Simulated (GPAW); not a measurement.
# NaScSe2: plasmons and their dispersion

Wanted: the plasmon energy of NaScSe2 and how it moves with q.

Main program and level: GPAW 26.7.0; DFT, LDA, plane-wave PAW (GPAW data sets), scalar-relativistic, RPA, finite momentum transfer.

Most raw output is cut from this account.

**1. Starting point**

The structure is trigonal, space group R-3m (No. 166). Conventional cell: a = 3.919 Å, b = 3.919 Å, c = 20.708 Å, α = 90.00°, β = 90.00°, γ = 120.00°. Nearest to Se lie 3 Sc at 2.72 Å and 3 Na at 2.98 Å. Sc has 6 Se at 2.72 Å nearest. Nearest to Na lie 6 Se at 2.98 Å. Farther neighbours and most contacts between anions are not listed.

As a file:

```
Se Sc Na
1.0
     1.95955    1.13135    6.90267
    -1.95955    1.13135    6.90267
     0.00000   -2.26269    6.90267
Se Sc Na
2 1 1
Direct
  0.76042 0.76042 0.76042
  0.23958 0.23958 0.23958
  0.50000 0.50000 0.50000
  0.00000 0.00000 0.00000
```

**2. Ground state**

The self-consistent density comes first; it also tells whether there is a gap, which decides the occupations and the need for a Drude term.

This step: DFT, LDA, plane-wave PAW (GPAW data sets), scalar-relativistic, ground state (GPAW 26.7.0).

gs.py

```python
from ase import Atoms
from ase.dft.bandgap import bandgap
from gpaw import GPAW, PW, FermiDirac

atoms = Atoms(['Se', 'Se', 'Sc', 'Na'],
              cell=[[1.959549965388, 1.131346700007, 6.902670000000],
                    [-1.959549965388, 1.131346700007, 6.902670000000],
                    [0.000000000000, -2.262693400014, 6.902670000000]],
              scaled_positions=[[0.760420000000, 0.760420000000, 0.760420000000],
                                [0.239580000000, 0.239580000000, 0.239580000000],
                                [0.500000000000, 0.500000000000, 0.500000000000],
                                [0.000000000000, 0.000000000000, 0.000000000000]],
              pbc=[True, True, True])
atoms.calc = GPAW(mode=PW(400), xc='LDA', kpts={'size': (7, 7, 7), 'gamma': True},
                  occupations=FermiDirac(0.05), maxiter=150, txt='gs.txt')
print('energy (eV)', atoms.get_potential_energy())
print('Fermi level (eV)', atoms.calc.get_fermi_level())
print('valence electrons', atoms.calc.get_number_of_electrons())
print('gap (eV)', bandgap(atoms.calc, output=None)[0])
print('direct gap (eV)', bandgap(atoms.calc, direct=True, output=None)[0])
atoms.calc.write('gs.gpw')
```

The run is started by

```sh
> OMP_NUM_THREADS=1 python gs.py
```

Wall time 97 s (1 thread of Arm Neoverse V1, shared host); peak memory 0.23 GiB.

Numbers from this step:

| Item | Value |
| --- | --- |
| energy | -21.40 eV |
| Fermi energy | 4.559 eV |
| gap on the k-mesh | 1.178 eV |
| direct gap on the mesh | 1.821 eV |
| electrons | 30 |

There is a gap, 1.18 eV on this mesh (points off the mesh can give less).

**3. Bands for the response**

The response needs many more empty bands than the density does.

This step: DFT, LDA, plane-wave PAW (GPAW data sets), scalar-relativistic, bands at fixed density (GPAW 26.7.0).

nscf.py

```python
from ase.dft.bandgap import bandgap
from gpaw import GPAW, FermiDirac

calc = GPAW('gs.gpw').fixed_density(kpts={'size': (10, 10, 10), 'gamma': True}, nbands=65, convergence={'bands': 59},
                                    occupations=FermiDirac(0.001), txt='nscf.txt')
print('gap (eV)', bandgap(calc, output=None)[0])
print('direct gap (eV)', bandgap(calc, direct=True, output=None)[0])
print('top band over the Fermi level (eV)', min(calc.get_eigenvalues(kpt=k)[58] for k in range(len(calc.get_ibz_k_points()))) - calc.get_fermi_level())
calc.write('full.gpw', mode='all')
```

The run is started by

```sh
> OMP_NUM_THREADS=1 python nscf.py
```

Run time: 17 min. Hardware: 1 thread; peak memory 0.46 GiB.

Read-outs, printed or worked out from the files:

```
gap on the k-mesh : 1.151 eV
```

**4. Loss at finite momentum**

At finite momentum transfer the loss function −Im 1/ε shows plasmons and single-particle transitions.

This step: DFT, LDA, plane-wave PAW (GPAW data sets), scalar-relativistic, RPA, finite momentum transfer (GPAW 26.7.0).

eels.py

```python
import numpy as np
from gpaw.response.df import DielectricFunction

df = DielectricFunction('full.gpw', frequencies={'type': 'nonlinear', 'domega0': 0.03, 'omega2': 8},
                        ecut=80,
                        eta=0.1,
                        nbands=59,
                        txt='df.txt')
for i, q_c in enumerate([[0.1000000000, 0.1000000000, 0.1000000000], [0.2000000000, 0.2000000000, 0.2000000000], [0.4000000000, 0.4000000000, 0.4000000000], [0.5000000000, 0.5000000000, 0.5000000000]]):
    df.get_eels_spectrum(xc='RPA', q_c=np.array(q_c), filename=f'eels_{i}.csv')
```

The run is started by

```sh
> OMP_NUM_THREADS=1 python eels.py
```

It took 8.4 min on 1 thread; peak memory 0.85 GiB.

This step gave:

| Quantity | Value |
| --- | --- |
| centre of weight of the strongest loss peak in the window | 17.74 eV |

The momentum lies along (0.00, 0.00, 1.00); shown as far as the bands summed reach, 27 eV. Loss function −Im 1/ε(q,E) against energy loss; read off at these points:

| energy loss (eV) | q = 0.09 Å⁻¹ | q = 0.18 Å⁻¹ | q = 0.36 Å⁻¹ | q = 0.46 Å⁻¹ |
| --- | --- | --- | --- | --- |
| 0.0 | 0 | 0 | 0 | 0 |
| 1.0 | 0.00161 | 0.00155 | 0.00139 | 0.00130 |
| 2.0 | 0.00682 | 0.00701 | 0.00693 | 0.00634 |
| 3.0 | 0.0785 | 0.0753 | 0.0526 | 0.0410 |
| 4.0 | 0.0718 | 0.0685 | 0.0621 | 0.0604 |
| 5.0 | 0.0928 | 0.0952 | 0.0940 | 0.0883 |
| 6.0 | 0.148 | 0.145 | 0.138 | 0.137 |
| 7.0 | 0.136 | 0.144 | 0.155 | 0.158 |
| 8.0 | 0.231 | 0.232 | 0.242 | 0.238 |
| 9.0 | 0.460 | 0.464 | 0.415 | 0.373 |
| 9.5 | 0.615 | 0.562 | 0.469 | 0.438 |
| 10.0 | 0.481 | 0.479 | 0.460 | 0.427 |
| 11.0 | 0.580 | 0.564 | 0.500 | 0.474 |
| 12.0 | 0.566 | 0.571 | 0.571 | 0.561 |
| 13.0 | 0.747 | 0.743 | 0.727 | 0.682 |
| 14.0 | 0.865 | 0.847 | 0.785 | 0.743 |
| 15.0 | 1.22 | 1.18 | 1.01 | 0.930 |
| 16.0 | 1.41 | 1.37 | 1.22 | 1.11 |
| 16.4 | 1.54 | 1.48 | 1.29 | 1.20 |
| 17.0 | 1.35 | 1.35 | 1.35 | 1.28 |
| 18.0 | 1.43 | 1.43 | 1.41 | 1.35 |
| 18.4 | 1.63 | 1.64 | 1.62 | 1.58 |
| 18.5 | 1.60 | 1.62 | 1.67 | 1.60 |
| 19.0 | 1.37 | 1.38 | 1.36 | 1.36 |
| 20.0 | 1.26 | 1.28 | 1.28 | 1.30 |
| 21.0 | 1.03 | 1.06 | 1.10 | 1.13 |
| 22.0 | 0.765 | 0.786 | 0.900 | 0.966 |
| 23.0 | 0.638 | 0.645 | 0.690 | 0.730 |
| 24.0 | 0.529 | 0.531 | 0.564 | 0.580 |
| 25.0 | 0.428 | 0.441 | 0.483 | 0.494 |
| 26.0 | 0.402 | 0.407 | 0.451 | 0.467 |
| 27.0 | 0.368 | 0.363 | 0.388 | 0.404 |

**5. Outcome**

* centre of weight of the strongest loss peak in the window (loss at finite momentum, q = 0.09 per Å): 17.7 eV

In words: At q = 0.09 Å⁻¹ the loss function has distinct maxima near 9.6 eV, 16.4 eV and 18.4 eV. Loss at finite momentum: the centre of weight of the main loss peak, taken over the points above half height, moves from 17.7 eV at q = 0.09 Å⁻¹ to 18.5 eV at 0.46 Å⁻¹. Heights and fine structure depend on the k-mesh and the broadening typed. The window ends at 27 eV, and stronger loss can lie above it. Excitons are missing, and the LDA gap sets the onset of loss too low as a rule.

[Machine, clock and banner lines and Python warnings are left out of the logs.]

[Logs are printed without paths, hosts, clocks, repeated set-up lines and the standing remarks that a program may print on its own settings, such as how far it seeks lower states.]

[Hosts, paths, dates, database ids (printed as entryN), source tags and the programs' standing remarks are cut or masked in the printed files.]
